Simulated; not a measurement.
# Magnetic state of Gd2CuO4 from several starts, part 2 of 2

Wanted: the moments of Gd2CuO4 and the energy of each order that was tried.

Plane-wave spin-polarised DFT; first run at PBEsol with U = 6 eV on Cu d and U = 6 eV on Gd f; each input names its own settings.

So far. Step 4 (Run 3 (antiferro q=(1/2,1/2,1/2) +−+−+−)): The run ends antiferromagnetic, with moments up to 6.84 μB; some typed moments fell under 0.15 μB, 0.570 meV an atom below the first run in free energy. Step 5 (Order 4, typed as antiferro q=(0,0,1/2) +−−++−): The run ends antiferromagnetic, with moments up to 6.84 μB, 9.52 meV an atom below the first run in free energy.

In doubt: couplings from runs with rigid moments are approximate, which bears on exchange couplings and what follows from them.

**6. Start 5: antiferro q=(0,0,1/2) +−+−+−**

The density is converged from the given moments; the state reached depends on that start.

The shells start from the occupation matrices of the lowest run so far, in the hope that the orders share one orbital state.

This order needs a doubled cell of 14 atoms.

Contents of input.yaml:

```yaml
crystal:
  lattice:
    - [-1.945, 1.945, 5.9]
    - [1.945, -1.945, 5.9]
    - [3.89, 3.89, -11.8]
  atoms:
    - { symbol: Gd, position: [0.35, 0.35, 0.0], spin: 7.0 }
    - { symbol: Gd, position: [0.35, 0.35, 0.5], spin: -7.0 }
    - { symbol: Gd, position: [0.65, 0.65, 0.0], spin: 7.0 }
    - { symbol: Gd, position: [0.65, 0.65, 0.5], spin: -7.0 }
    - { symbol: Cu, position: [0.0, 0.0, 0.0], spin: 1.0 }
    - { symbol: Cu, position: [0.0, 0.0, 0.5], spin: -1.0 }
    - { symbol: O, position: [0.75, 0.25, 0.25] }
    - { symbol: O, position: [0.75, 0.25, 0.75] }
    - { symbol: O, position: [0.25, 0.75, 0.25] }
    - { symbol: O, position: [0.25, 0.75, 0.75] }
    - { symbol: O, position: [0.5, 0.0, 0.25] }
    - { symbol: O, position: [0.5, 0.0, 0.75] }
    - { symbol: O, position: [0.0, 0.5, 0.25] }
    - { symbol: O, position: [0.0, 0.5, 0.75] }
magnetization:
  spin_polarized: true
kpoints:
  mp_grid: { grid: [10, 10, 5] }
hamiltonian:
  xc: pbesol
  hubbard:
    occupation_matrices:
      a0_more:
        matrix:
          - [0.998, 0.0, 0.0, 0.0, 0.0, 0.0, 0.0]
          - [0.0, 0.998, 0.0, 0.0, 0.0, 0.0, 0.0]
          - [0.0, 0.0, 0.998, 0.0, 0.0, 0.0, 0.0]
          - [0.0, 0.0, 0.0, 0.998, 0.0, 0.0, 0.0]
          - [0.0, 0.0, 0.0, 0.0, 0.998, 0.0, 0.0]
          - [0.0, 0.0, 0.0, 0.0, 0.0, 0.998, 0.0]
          - [0.0, 0.0, 0.0, 0.0, 0.0, 0.0, 0.998]
      a0_less:
        matrix:
          - [0.0067, 0.0, 0.0, 0.0, 0.0, 0.0, 0.0]
          - [0.0, 0.007, 0.0, 0.0, 0.0, 0.0002, 0.0]
          - [0.0, 0.0, 0.007, 0.0, 0.0, 0.0, -0.0002]
          - [0.0, 0.0, 0.0, 0.023, 0.0, 0.0, 0.0]
          - [0.0, 0.0, 0.0, 0.0, 0.0053, 0.0, 0.0]
          - [0.0, 0.0002, 0.0, 0.0, 0.0, 0.0089, 0.0]
          - [0.0, 0.0, -0.0002, 0.0, 0.0, 0.0, 0.0089]
      a1_more:
        matrix:
          - [0.998, 0.0, 0.0, 0.0, 0.0, 0.0, 0.0]
          - [0.0, 0.998, 0.0, 0.0, 0.0, 0.0, 0.0]
          - [0.0, 0.0, 0.998, 0.0, 0.0, 0.0, 0.0]
          - [0.0, 0.0, 0.0, 0.998, 0.0, 0.0, 0.0]
          - [0.0, 0.0, 0.0, 0.0, 0.998, 0.0, 0.0]
          - [0.0, 0.0, 0.0, 0.0, 0.0, 0.998, 0.0]
          - [0.0, 0.0, 0.0, 0.0, 0.0, 0.0, 0.998]
      a1_less:
        matrix:
          - [0.0067, 0.0, 0.0, 0.0, 0.0, 0.0, 0.0]
          - [0.0, 0.007, 0.0, 0.0, 0.0, 0.0002, 0.0]
          - [0.0, 0.0, 0.007, 0.0, 0.0, 0.0, -0.0002]
          - [0.0, 0.0, 0.0, 0.0231, 0.0, 0.0, 0.0]
          - [0.0, 0.0, 0.0, 0.0, 0.0053, 0.0, 0.0]
          - [0.0, 0.0002, 0.0, 0.0, 0.0, 0.0089, -0.0001]
          - [0.0, 0.0, -0.0002, 0.0, 0.0, -0.0001, 0.0089]
      a2_more:
        matrix:
          - [0.9785, 0.0, 0.0, 0.0, 0.0]
          - [0.0, 0.9963, 0.0, 0.0, 0.0]
          - [0.0, 0.0, 0.9963, 0.0, 0.0]
          - [0.0, 0.0, 0.0, 0.9659, 0.0]
          - [0.0, 0.0, 0.0, 0.0, 0.9971]
      a2_less:
        matrix:
          - [0.9757, 0.0, 0.0, 0.0, 0.0]
          - [0.0, 0.996, 0.0, 0.0, 0.0]
          - [0.0, 0.0, 0.996, 0.0, 0.0]
          - [0.0, 0.0, 0.0, 0.5323, 0.0]
          - [0.0, 0.0, 0.0, 0.0, 0.9971]
    sites:
      - { site: 0, l: f, u_eff: 6.0, starting_ns: [{ spin: up, occupation_matrix: a0_more }, { spin: down, occupation_matrix: a0_less }] }
      - { site: 1, l: f, u_eff: 6.0, starting_ns: [{ spin: up, occupation_matrix: a0_less }, { spin: down, occupation_matrix: a0_more }] }
      - { site: 2, l: f, u_eff: 6.0, starting_ns: [{ spin: up, occupation_matrix: a1_more }, { spin: down, occupation_matrix: a1_less }] }
      - { site: 3, l: f, u_eff: 6.0, starting_ns: [{ spin: up, occupation_matrix: a1_less }, { spin: down, occupation_matrix: a1_more }] }
      - { site: 4, l: d, u_eff: 6.0, starting_ns: [{ spin: up, occupation_matrix: a2_more }, { spin: down, occupation_matrix: a2_less }] }
      - { site: 5, l: d, u_eff: 6.0, starting_ns: [{ spin: up, occupation_matrix: a2_less }, { spin: down, occupation_matrix: a2_more }] }
    projectors: ortho-atomic
scf:
  occupations: { method: fermi_dirac, width: 0.05 }
  lower_state_search: "off"
checkpoint:
  write: ground.run
  compress: false
  write_wavefunctions: false
  write_every: 100000
```

The run is started by

```bash
dft run input.yaml --threads 8 --pin off --max-ram 15360MiB --backend cpu --events-out ev --progress --plain --runs-dir out
```

Run time: 47 s. Hardware: 8 threads of Arm Neoverse V2, shared host; peak memory 3.2 GiB; 6.1 min of CPU time.

The run ends antiferromagnetic, with moments up to 6.84 μB, 9.53 meV an atom below the first run in free energy.

**7. Order 6, typed as antiferro q=(0,0,1/2) +−−++−**

An open shell under U can end in several orbital states, so this order is run again from the occupation matrices of the lowest run so far.

input.yaml: that of step 6 with these lines changed.

```diff
@@ -8,4 +8,4 @@
     - { symbol: Gd, position: [0.35, 0.35, 0.5], spin: -7.0 }
-    - { symbol: Gd, position: [0.65, 0.65, 0.0], spin: 7.0 }
-    - { symbol: Gd, position: [0.65, 0.65, 0.5], spin: -7.0 }
+    - { symbol: Gd, position: [0.65, 0.65, 0.0], spin: -7.0 }
+    - { symbol: Gd, position: [0.65, 0.65, 0.5], spin: 7.0 }
     - { symbol: Cu, position: [0.0, 0.0, 0.0], spin: 1.0 }
@@ -44,4 +44,4 @@
           - [0.0, 0.0, 0.0, 0.0, 0.0053, 0.0, 0.0]
-          - [0.0, 0.0002, 0.0, 0.0, 0.0, 0.0089, 0.0]
-          - [0.0, 0.0, -0.0002, 0.0, 0.0, 0.0, 0.0089]
+          - [0.0, 0.0002, 0.0, 0.0, 0.0, 0.0089, 0.0001]
+          - [0.0, 0.0, -0.0002, 0.0, 0.0, 0.0001, 0.0089]
       a1_more:
@@ -60,20 +60,20 @@
           - [0.0, 0.0, 0.007, 0.0, 0.0, 0.0, -0.0002]
-          - [0.0, 0.0, 0.0, 0.0231, 0.0, 0.0, 0.0]
+          - [0.0, 0.0, 0.0, 0.023, 0.0, 0.0, 0.0]
           - [0.0, 0.0, 0.0, 0.0, 0.0053, 0.0, 0.0]
-          - [0.0, 0.0002, 0.0, 0.0, 0.0, 0.0089, -0.0001]
-          - [0.0, 0.0, -0.0002, 0.0, 0.0, -0.0001, 0.0089]
+          - [0.0, 0.0002, 0.0, 0.0, 0.0, 0.0089, 0.0001]
+          - [0.0, 0.0, -0.0002, 0.0, 0.0, 0.0001, 0.0089]
       a2_more:
         matrix:
-          - [0.9785, 0.0, 0.0, 0.0, 0.0]
-          - [0.0, 0.9963, 0.0, 0.0, 0.0]
-          - [0.0, 0.0, 0.9963, 0.0, 0.0]
+          - [0.9786, 0.0, 0.0, 0.0, -0.0001]
+          - [0.0, 0.9963, -0.0001, 0.0, 0.0]
+          - [0.0, -0.0001, 0.9963, 0.0, 0.0]
           - [0.0, 0.0, 0.0, 0.9659, 0.0]
-          - [0.0, 0.0, 0.0, 0.0, 0.9971]
+          - [-0.0001, 0.0, 0.0, 0.0, 0.9971]
       a2_less:
         matrix:
-          - [0.9757, 0.0, 0.0, 0.0, 0.0]
-          - [0.0, 0.996, 0.0, 0.0, 0.0]
-          - [0.0, 0.0, 0.996, 0.0, 0.0]
-          - [0.0, 0.0, 0.0, 0.5323, 0.0]
-          - [0.0, 0.0, 0.0, 0.0, 0.9971]
+          - [0.9757, 0.0, 0.0, 0.0, 0.0001]
+          - [0.0, 0.996, 0.0001, 0.0, 0.0]
+          - [0.0, 0.0001, 0.996, 0.0, 0.0]
+          - [0.0, 0.0, 0.0, 0.5321, 0.0]
+          - [0.0001, 0.0, 0.0, 0.0, 0.9971]
     sites:
@@ -81,4 +81,4 @@
       - { site: 1, l: f, u_eff: 6.0, starting_ns: [{ spin: up, occupation_matrix: a0_less }, { spin: down, occupation_matrix: a0_more }] }
-      - { site: 2, l: f, u_eff: 6.0, starting_ns: [{ spin: up, occupation_matrix: a1_more }, { spin: down, occupation_matrix: a1_less }] }
-      - { site: 3, l: f, u_eff: 6.0, starting_ns: [{ spin: up, occupation_matrix: a1_less }, { spin: down, occupation_matrix: a1_more }] }
+      - { site: 2, l: f, u_eff: 6.0, starting_ns: [{ spin: up, occupation_matrix: a1_less }, { spin: down, occupation_matrix: a1_more }] }
+      - { site: 3, l: f, u_eff: 6.0, starting_ns: [{ spin: up, occupation_matrix: a1_more }, { spin: down, occupation_matrix: a1_less }] }
       - { site: 4, l: d, u_eff: 6.0, starting_ns: [{ spin: up, occupation_matrix: a2_more }, { spin: down, occupation_matrix: a2_less }] }
```

Run time: 48 s. Hardware: 8 threads; peak memory 3.2 GiB.

The run ends antiferromagnetic, with moments up to 6.84 μB, 9.52 meV an atom below the first run in free energy.

It ends on the same state as the earlier run of this order.

**8. Run 7 (antiferro q=(1/2,1/2,1/2) +−+−+−)**

The same order again, its shells started from the orbital state of the lowest run.

input.yaml: that of step 7 with these lines changed.

```diff
@@ -2,20 +2,20 @@
   lattice:
-    - [-1.945, 1.945, 5.9]
-    - [1.945, -1.945, 5.9]
-    - [3.89, 3.89, -11.8]
+    - [-3.89, 3.89, 11.8]
+    - [0.0, 0.0, 11.8]
+    - [0.0, 3.89, 0.0]
   atoms:
-    - { symbol: Gd, position: [0.35, 0.35, 0.0], spin: 7.0 }
-    - { symbol: Gd, position: [0.35, 0.35, 0.5], spin: -7.0 }
-    - { symbol: Gd, position: [0.65, 0.65, 0.0], spin: -7.0 }
-    - { symbol: Gd, position: [0.65, 0.65, 0.5], spin: 7.0 }
+    - { symbol: Gd, position: [0.0, 0.35, 0.0], spin: 7.0 }
+    - { symbol: Gd, position: [0.5, 0.35, 0.0], spin: -7.0 }
+    - { symbol: Gd, position: [0.0, 0.65, 0.0], spin: 7.0 }
+    - { symbol: Gd, position: [0.5, 0.65, 0.0], spin: -7.0 }
[... 15 atom lines left out ...]
+    - { symbol: O, position: [0.0, 0.0, 0.5] }
+    - { symbol: O, position: [0.5, 0.0, 0.5] }
+    - { symbol: O, position: [0.5, 0.5, 0.5] }
+    - { symbol: O, position: [0.0, 0.5, 0.5] }
 magnetization:
@@ -23,3 +23,3 @@
 kpoints:
-  mp_grid: { grid: [10, 10, 5] }
+  mp_grid: { grid: [5, 10, 10] }
 hamiltonian:
@@ -81,4 +81,4 @@
       - { site: 1, l: f, u_eff: 6.0, starting_ns: [{ spin: up, occupation_matrix: a0_less }, { spin: down, occupation_matrix: a0_more }] }
-      - { site: 2, l: f, u_eff: 6.0, starting_ns: [{ spin: up, occupation_matrix: a1_less }, { spin: down, occupation_matrix: a1_more }] }
-      - { site: 3, l: f, u_eff: 6.0, starting_ns: [{ spin: up, occupation_matrix: a1_more }, { spin: down, occupation_matrix: a1_less }] }
+      - { site: 2, l: f, u_eff: 6.0, starting_ns: [{ spin: up, occupation_matrix: a1_more }, { spin: down, occupation_matrix: a1_less }] }
+      - { site: 3, l: f, u_eff: 6.0, starting_ns: [{ spin: up, occupation_matrix: a1_less }, { spin: down, occupation_matrix: a1_more }] }
       - { site: 4, l: d, u_eff: 6.0, starting_ns: [{ spin: up, occupation_matrix: a2_more }, { spin: down, occupation_matrix: a2_less }] }
```

The job ended after 91 s (8 threads; peak memory 3.5 GiB; 12 min of CPU time).

The run ends antiferromagnetic, with moments up to 6.84 μB; some typed moments fell under 0.15 μB, 0.570 meV an atom below the first run in free energy.

It ends on the same state as the earlier run of this order.

**9. Order 8, typed as ferro +++**

An open shell under U can end in several orbital states, so this order is run again from the occupation matrices of the lowest run so far.

input.yaml: that of step 8 with these lines changed.

```diff
@@ -2,19 +2,12 @@
   lattice:
-    - [-3.89, 3.89, 11.8]
-    - [0.0, 0.0, 11.8]
-    - [0.0, 3.89, 0.0]
+    - [-1.945, 1.945, 5.9]
+    - [1.945, -1.945, 5.9]
+    - [1.945, 1.945, -5.9]
   atoms:
-    - { symbol: Gd, position: [0.0, 0.35, 0.0], spin: 7.0 }
-    - { symbol: Gd, position: [0.5, 0.35, 0.0], spin: -7.0 }
-    - { symbol: Gd, position: [0.0, 0.65, 0.0], spin: 7.0 }
-    - { symbol: Gd, position: [0.5, 0.65, 0.0], spin: -7.0 }
+    - { symbol: Gd, position: [0.35, 0.35, 0.0], spin: 7.0 }
+    - { symbol: Gd, position: [0.65, 0.65, 0.0], spin: 7.0 }
     - { symbol: Cu, position: [0.0, 0.0, 0.0], spin: 1.0 }
-    - { symbol: Cu, position: [0.5, 0.0, 0.0], spin: -1.0 }
-    - { symbol: O, position: [0.0, 0.25, 0.5] }
-    - { symbol: O, position: [0.5, 0.25, 0.5] }
-    - { symbol: O, position: [0.5, 0.75, 0.5] }
-    - { symbol: O, position: [0.0, 0.75, 0.5] }
-    - { symbol: O, position: [0.0, 0.0, 0.5] }
+    - { symbol: O, position: [0.75, 0.25, 0.5] }
+    - { symbol: O, position: [0.25, 0.75, 0.5] }
     - { symbol: O, position: [0.5, 0.0, 0.5] }
-    - { symbol: O, position: [0.5, 0.5, 0.5] }
     - { symbol: O, position: [0.0, 0.5, 0.5] }
@@ -23,3 +16,3 @@
 kpoints:
-  mp_grid: { grid: [5, 10, 10] }
+  mp_grid: { grid: [10, 10, 10] }
 hamiltonian:
@@ -80,7 +73,4 @@
       - { site: 0, l: f, u_eff: 6.0, starting_ns: [{ spin: up, occupation_matrix: a0_more }, { spin: down, occupation_matrix: a0_less }] }
-      - { site: 1, l: f, u_eff: 6.0, starting_ns: [{ spin: up, occupation_matrix: a0_less }, { spin: down, occupation_matrix: a0_more }] }
-      - { site: 2, l: f, u_eff: 6.0, starting_ns: [{ spin: up, occupation_matrix: a1_more }, { spin: down, occupation_matrix: a1_less }] }
-      - { site: 3, l: f, u_eff: 6.0, starting_ns: [{ spin: up, occupation_matrix: a1_less }, { spin: down, occupation_matrix: a1_more }] }
-      - { site: 4, l: d, u_eff: 6.0, starting_ns: [{ spin: up, occupation_matrix: a2_more }, { spin: down, occupation_matrix: a2_less }] }
-      - { site: 5, l: d, u_eff: 6.0, starting_ns: [{ spin: up, occupation_matrix: a2_less }, { spin: down, occupation_matrix: a2_more }] }
+      - { site: 1, l: f, u_eff: 6.0, starting_ns: [{ spin: up, occupation_matrix: a1_more }, { spin: down, occupation_matrix: a1_less }] }
+      - { site: 2, l: d, u_eff: 6.0, starting_ns: [{ spin: up, occupation_matrix: a2_more }, { spin: down, occupation_matrix: a2_less }] }
     projectors: ortho-atomic
```

Run time: 2 min. Hardware: 8 threads; peak memory 4.8 GiB; 16 min of CPU time.

The run ends ferromagnetic, with moments up to 6.84 μB; some typed moments fell under 0.15 μB.

It ends on the same state as the earlier run of this order.

**10. Run 9 (ferri ++−)**

An open shell under U can end in several orbital states, so this order is run again from the occupation matrices of the lowest run so far.

input.yaml: that of step 9 with these lines changed.

```diff
@@ -8,3 +8,3 @@
     - { symbol: Gd, position: [0.65, 0.65, 0.0], spin: 7.0 }
-    - { symbol: Cu, position: [0.0, 0.0, 0.0], spin: 1.0 }
+    - { symbol: Cu, position: [0.0, 0.0, 0.0], spin: -1.0 }
     - { symbol: O, position: [0.75, 0.25, 0.5] }
@@ -74,3 +74,3 @@
       - { site: 1, l: f, u_eff: 6.0, starting_ns: [{ spin: up, occupation_matrix: a1_more }, { spin: down, occupation_matrix: a1_less }] }
-      - { site: 2, l: d, u_eff: 6.0, starting_ns: [{ spin: up, occupation_matrix: a2_more }, { spin: down, occupation_matrix: a2_less }] }
+      - { site: 2, l: d, u_eff: 6.0, starting_ns: [{ spin: up, occupation_matrix: a2_less }, { spin: down, occupation_matrix: a2_more }] }
     projectors: ortho-atomic
```

Wall time 2.6 min (8 threads); peak memory 4.8 GiB.

The run ends ferromagnetic, with moments up to 6.84 μB; some typed moments fell under 0.15 μB.

It ends on the same state as the earlier run of this order.

**11. Energies of the orders**

Lowest of the starts tried; no proof of the ground state; «order kept» is no where a typed moment turned over or fell under 0.15 μB. Ranking, by row:

| typed order | final state | order kept | energy over the lowest (meV an atom) | energy (meV a magnetic atom) | largest moment (μB) | net moment (μB a cell) | atoms |
| --- | --- | --- | --- | --- | --- | --- | --- |
| antiferro q=(0,0,1/2) +-+-+- | antiferromagnetic | yes | 0 | 0 | 6.843 | 0 | 14 |
| antiferro q=(0,0,1/2) +--++- | antiferromagnetic | yes | 0.009 | 0.021 | 6.843 | 0 | 14 |
| antiferro q=(1/2,1/2,1/2) +-+-+- | antiferromagnetic | no | 8.962 | 20.91 | 6.843 | 0 | 14 |
| ferro +++ | ferromagnetic | no | 9.532 | 22.24 | 6.842 | 13.98 | 7 |
| ferri ++- | ferromagnetic | no | 9.533 | 22.25 | 6.842 | 13.98 | 7 |

**12. Summary of results**

```
lowest state found                : antiferromagnetic (typed antiferro q=(0,0,1/2) +−+−+−)
largest site moment in that state : 6.84 μB
net moment a cell in that state   : 0 μB
next state                        : antiferromagnetic, 0.0208 meV a magnetic atom higher
```

What this shows: Of the runs that finished, the antiferromagnetic state from the start «antiferro q=(0,0,1/2) +−+−+−» lies lowest, with moments up to 6.84 μB, 0.021 meV a magnetic atom below the next, another antiferromagnetic state. The two lowest states lie so close that the mesh, the functional or spin–orbit coupling could swap them. 3 of 5 starts lost or turned typed moments, so their energies belong to the state reached, not the one typed. A coupling run on the lowest state with moments reads a negative rotation (-2.7 meV a cell at q = (0.00, 0.00, 0.00) of its cell, a point of a coarse mesh), so another order, collinear or not, may lie lower; for orders in the ranking the self-consistent energies outweigh this reading. Some runs did not keep the orbital occupations they were started from; how far that moves their energies was not tested.

To bear in mind: Only free energies at a smearing of 0.05 eV are compared; with states at the Fermi level the differences shift at zero width. Only 4 distinct end states were reached, which is no proof of the ground state: further patterns and wavevectors are not in the ranking. The cell is a database entry; whether it is the phase that this substance takes at low temperature was not checked, so the results belong to this structure alone. The program's own search for lower states was off in the run that this rests on. The 4f shell is half filled, so it carries no orbital moment to first order.

[Logs and program files are shortened in this print: banners, set-up blocks, solver, clock and traceback lines can be left out without a mark of their own.]

[Logs are printed without paths, hosts, clocks, repeated set-up lines and the standing remarks that a program may print on its own settings, such as how far it seeks lower states.]

[Hosts, paths, dates, database ids (printed as entryN), source tags and the programs' standing remarks are cut or masked in the printed files.]

[Where a cell is said to come from a database of computed structures, the database is the Materials Project.]
